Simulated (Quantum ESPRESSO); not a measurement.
# Magnetic state of CrBr2 from several starts

Does CrBr2 prefer parallel or opposed moments?

Main program and level: Quantum ESPRESSO 7.5; PBE with U = 3.5 eV on Cr d (ortho-atomic projectors); plane waves with GBRV 1.5 PBE potentials, no spin-orbit coupling.

This is a report of a sequence of runs, with most program output left out.

## 1. Starting point

Symmetry: C2/m, No. 12, monoclinic system. Conventional cell: a = 7.489 Å, b = 3.662 Å, c = 6.507 Å, α = 90.00°, β = 96.41°, γ = 90.00°. Cr has 6 Br at 2.55 to 3.20 Å nearest. Nearest to Br lie 3 Cr at 2.55 to 3.20 Å. Farther neighbours and most contacts between anions are not listed.

The cell comes from Materials Project 2023-11-01, a database of computed structures, and need not be the stable phase.

## 2. Start 1: ferro +

The signs are those of the starting moments on the seeded atoms, the atoms that are given a moment.

pw.in

```
&CONTROL
  calculation = 'scf'
  prefix = 'pwscf'
  outdir = './tmp'
  pseudo_dir = './pseudo'
  disk_io = 'nowf'
/
&SYSTEM
  ibrav = 0
  celldm(1) = 8
  nat = 3
  ntyp = 2
  ecutwfc = 40
  ecutrho = 280
  nbnd = 23
  occupations = 'smearing'
  smearing = 'fd'
  degauss = 0.00367493
  nspin = 2
  starting_magnetization(1) = 0.2143
  starting_magnetization(2) = 0
/
&ELECTRONS
  conv_thr = 6d-09
  electron_maxstep = 150
  mixing_beta = 0.3
/
ATOMIC_SPECIES
Cr     51.9961 cr_pbe_v1.5.uspp.F.UPF
Br     79.9040 br_pbe_v1.4.uspp.F.UPF
CELL_PARAMETERS alat
   0.8845498546720   -0.4325240586408    0.0000000000000
   0.8845498546720    0.4325240586408    0.0000000000000
  -0.1716927205632    0.0000000000000    1.5273583845774
ATOMIC_POSITIONS crystal
Cr      0.0000000000    0.0000000000    0.0000000000
Br      0.6457740000    0.6457740000    0.2332280000
Br      0.3542260000    0.3542260000    0.7667720000
K_POINTS automatic
10 10 6 0 0 0
HUBBARD {ortho-atomic}
U Cr-3d 3.5000
```

The run is started by

```
$ OMP_NUM_THREADS=1 mpirun -n 4 pw.x -nk 4 -in pw.in > pw.out
```

It took 3 min on 4 MPI ranks of Arm Neoverse N1, shared host; peak memory 0.82 GiB.

Spin moment in the atom's sphere by atom:

| atom | spin moment in the atom's sphere (μB) |
| --- | --- |
| Cr1 | 3.60 |
| Br2 | -0.04 |
| Br3 | -0.04 |

Numbers from this step:

```yaml
smearing_term_ts: 1.98e-10 eV
magnetization: 4 μB
absolute_magnetization: 4.264 μB
final_state: ferromagnetic
```

## 3. Start 2: antiferro q=(1/2,1/2,0) +−

This order needs a doubled cell of 6 atoms. The wavevector q is in fractions of the reciprocal vectors of the crystal's primitive cell, as the cells of these inputs are built from it; moments change sign between cells as cos(2π q·R).

pw.in

```
&CONTROL
  calculation = 'scf'
  prefix = 'pwscf'
  outdir = './tmp'
  pseudo_dir = './pseudo'
  disk_io = 'nowf'
/
&SYSTEM
  ibrav = 0
  celldm(1) = 8
  nat = 6
  ntyp = 3
  ecutwfc = 40
  ecutrho = 280
  nbnd = 38
  occupations = 'smearing'
  smearing = 'fd'
  degauss = 0.00367493
  nspin = 2
  starting_magnetization(1) = 0.2143
  starting_magnetization(2) = -0.2143
  starting_magnetization(3) = 0
/
&ELECTRONS
  conv_thr = 1.2d-08
  electron_maxstep = 150
  mixing_beta = 0.3
/
ATOMIC_SPECIES
Cr1    51.9961 cr_pbe_v1.5.uspp.F.UPF
Cr2    51.9961 cr_pbe_v1.5.uspp.F.UPF
Br     79.9040 br_pbe_v1.4.uspp.F.UPF
CELL_PARAMETERS alat
   1.7690997093441   -0.8650481172817    0.0000000000000
   1.7690997093441    0.0000000000000    0.0000000000000
  -0.1716927205632    0.0000000000000    1.5273583845774
ATOMIC_POSITIONS crystal
Cr1     0.0000000000    0.0000000000    0.0000000000
Cr2     0.5000000000    0.0000000000    0.0000000000
Br      0.0000000000    0.6457740000    0.2332280000
Br      0.5000000000    0.6457740000    0.2332280000
Br      0.0000000000    0.3542260000    0.7667720000
Br      0.5000000000    0.3542260000    0.7667720000
K_POINTS automatic
5 10 6 0 0 0
HUBBARD {ortho-atomic}
U Cr1-3d 3.5000
U Cr2-3d 3.5000
```

It took 11 min on 4 MPI ranks; peak memory 1.7 GiB.

Spin moment in the atom's sphere by atom:

| atom | spin moment in the atom's sphere (μB) |
| --- | --- |
| Cr1 | 3.60 |
| Cr2 | -3.60 |
| Br3 | 0.06 |
| Br4 | -0.06 |
| Br5 | 0.06 |
| Br6 | -0.06 |

Read from the output:

```
smearing term TS       : 1.99e-11 eV
magnetization          : 0 μB
absolute magnetization : 8.513 μB
final state            : antiferromagnetic
```

## 4. Start 3: antiferro q=(0,1/2,0) +−

The cell is doubled to 6 atoms to hold this order.

pw.in

```
&CONTROL
  calculation = 'scf'
  prefix = 'pwscf'
  outdir = './tmp'
  pseudo_dir = './pseudo'
  disk_io = 'nowf'
/
&SYSTEM
  ibrav = 0
  celldm(1) = 8
  nat = 6
  ntyp = 3
  ecutwfc = 40
  ecutrho = 280
  nbnd = 38
  occupations = 'smearing'
  smearing = 'fd'
  degauss = 0.00367493
  nspin = 2
  starting_magnetization(1) = 0.2143
  starting_magnetization(2) = -0.2143
  starting_magnetization(3) = 0
/
&ELECTRONS
  conv_thr = 1.2d-08
  electron_maxstep = 150
  mixing_beta = 0.3
/
ATOMIC_SPECIES
Cr1    51.9961 cr_pbe_v1.5.uspp.F.UPF
Cr2    51.9961 cr_pbe_v1.5.uspp.F.UPF
Br     79.9040 br_pbe_v1.4.uspp.F.UPF
CELL_PARAMETERS alat
   0.8845498546720   -0.4325240586408    0.0000000000000
   1.7690997093441    0.8650481172817    0.0000000000000
  -0.1716927205632    0.0000000000000    1.5273583845774
ATOMIC_POSITIONS crystal
Cr1     0.0000000000    0.0000000000    0.0000000000
Cr2     0.0000000000    0.5000000000    0.0000000000
Br      0.6457740000    0.3228870000    0.2332280000
Br      0.6457740000    0.8228870000    0.2332280000
Br      0.3542260000    0.1771130000    0.7667720000
Br      0.3542260000    0.6771130000    0.7667720000
K_POINTS automatic
10 5 6 0 0 0
HUBBARD {ortho-atomic}
U Cr1-3d 3.5000
U Cr2-3d 3.5000
```

The job ended after 11 min (4 MPI ranks; peak memory 1.9 GiB; 42 min of CPU time).

Spin moment in the atom's sphere by atom:

| atom | spin moment in the atom's sphere (μB) |
| --- | --- |
| Cr1 | 3.59 |
| Cr2 | -3.59 |
| Br3 | -0.01 |
| Br4 | 0.01 |
| Br5 | 0.01 |
| Br6 | -0.01 |

Numbers from this step:

- smearing term TS: 1.19e-10 eV
- magnetization: 0 μB
- absolute magnetization: 8.456 μB
- final state: antiferromagnetic

## 5. Ranking

An order is kept where moments of 0.15 μB or more survive with the typed signs; meshes match where a doubled cell samples the same k points as the first cell.

Orders:

| start | final state | typed order kept | energy over the lowest (meV a seeded atom) | largest site moment (μB) | net moment (μB a cell of the first run) | mesh matched | CPU time (s) |
| --- | --- | --- | --- | --- | --- | --- | --- |
| ferro + | ferromagnetic | yes | 5.783 | 3.602 | 4 | yes | 726.2 |
| antiferro q=(1/2,1/2,0) +- | antiferromagnetic | yes | 0 | 3.597 | 0 | yes | 2526 |
| antiferro q=(0,1/2,0) +- | antiferromagnetic | yes | 2.684 | 3.589 | 0 | yes | 2523 |

## 6. Couplings from the energies

E = −Σ J e·e over ordered pairs of unit vectors, so each pair counts twice. As many shells are taken as there are differences of energy, so the couplings are solved for and no residual tests the model; further shells are folded in, and shells whose pairs keep their relative signs in all orders cancel and are not probed. Couplings from the energies:

| pair | distance (Å) | neighbours an atom | J (meV) |
| --- | --- | --- | --- |
| Cr-Cr | 3.662 | 2 | -0.05181 |
| Cr-Cr | 4.168 | 4 | -0.7229 |

## 7. Occupations of the corrected shells in the lowest state

Occupations of the Hubbard shells:

| block | type | shell | spin | electrons | occupation numbers |
| --- | --- | --- | --- | --- | --- |
| 1 | Cr1 | 3d | up | 4.213 | 0.277 0.975 0.987 0.987 0.988 |
| 1 | Cr1 | 3d | down | 0.2233 | 0.015 0.017 0.023 0.037 0.132 |
| 2 | Cr2 | 3d | up | 0.2233 | 0.015 0.017 0.023 0.037 0.132 |
| 2 | Cr2 | 3d | down | 4.213 | 0.277 0.975 0.987 0.987 0.988 |

## 8. Results

| Item | Value |
| --- | --- |
| lowest state found | antiferromagnetic (from antiferro q=(1/2,1/2,0) +-) |
| largest site moment | 3.60 μB |
| next state with moments | antiferromagnetic, 2.68 meV a seeded atom higher |
| J of the weightiest shell (Cr-Cr, 4.17 Å; E = −Σ J e·e, ordered pairs) | -0.723 meV |

**Reading.** The two lowest states lie so close that the mesh, the smearing, the functional or spin–orbit coupling could swap them. The largest moment changes by 0.36 % between the kept orders, as for well localised moments. This is the lowest of 3 collinear or spinless starts, no proof of the ground state.

[Logs and program files are shortened in this print: banners, set-up blocks, solver, clock and traceback lines can be left out without a mark of their own.]

[Logs are printed without paths, hosts, clocks, repeated set-up lines and the standing remarks that a program may print on its own settings, such as how far it seeks lower states.]

[Hosts, paths, dates, database ids (printed as entryN), source tags and the programs' standing remarks are cut or masked in the printed files.]

[Where a cell is said to come from a database of computed structures, the database is the Materials Project.]
